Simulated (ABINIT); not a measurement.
Planning a run of ABINIT 10.8.3 on WO3 (Pm-3m). The input:

```
acell 3*1.0 Angstrom
rprim 
  3.806204750000 0.000000000000 0.000000000000
  0.000000000000 3.806204750000 0.000000000000
  0.000000000000 0.000000000000 3.806204750000
ntypat 2
znucl 74 8
natom 4
typat 1 2 2 2
xred 
  0.000000000000 0.000000000000 0.000000000000
  0.000000000000 0.000000000000 0.500000000000
  0.000000000000 0.500000000000 0.000000000000
  0.500000000000 0.000000000000 0.000000000000
pp_dirpath "pseudos"
pseudos "W.upf, O.upf"
ecut 36
ngkpt 4 4 4
nshiftk 1
shiftk 0 0 0
kptopt 1
chksymbreak 0
irdden 1
istwfk *1
nband 1025
prtvol 0
optdriver 6
gwr_task "HDIAGO"
paral_kgb 0
occopt 1
indata_prefix "in"
outdata_prefix "out"
tmpdata_prefix "tmp"
```

```sh
OMP_NUM_THREADS=1 mpirun -n 4 abinit run.abi > log
```

Q: How long will it take on 4 MPI ranks of Arm Neoverse V1, shared host, and how much memory?

It took 2.4 min; on shared hardware allow 73 s to 4.8 min. Peak host memory was 3.6 GiB.

[Paths, hosts, dates, memory and timing lines, banners, echoed tables and standing remarks are left out of the program output.]

[Logs are printed without paths, hosts, clocks, repeated set-up lines and the standing remarks that a program may print on its own settings, such as how far it seeks lower states.]

[Runs of the session that timed out or met a known fault of the program may be left out.]

[Hosts, paths, dates, database ids (printed as entryN), source tags and the programs' standing remarks are cut or masked in the printed files.]

[G0W0 gaps are taken among the corrected bands and points alone; a level outside them can change the order at an edge.]

[Where the unnamed code stands beside ABINIT at settings called matched, ABINIT's density can come from a denser mesh and the files from another edition; pairs whose starting gaps differed by over 0.03 eV were left out, so agreement reads better than it is.]
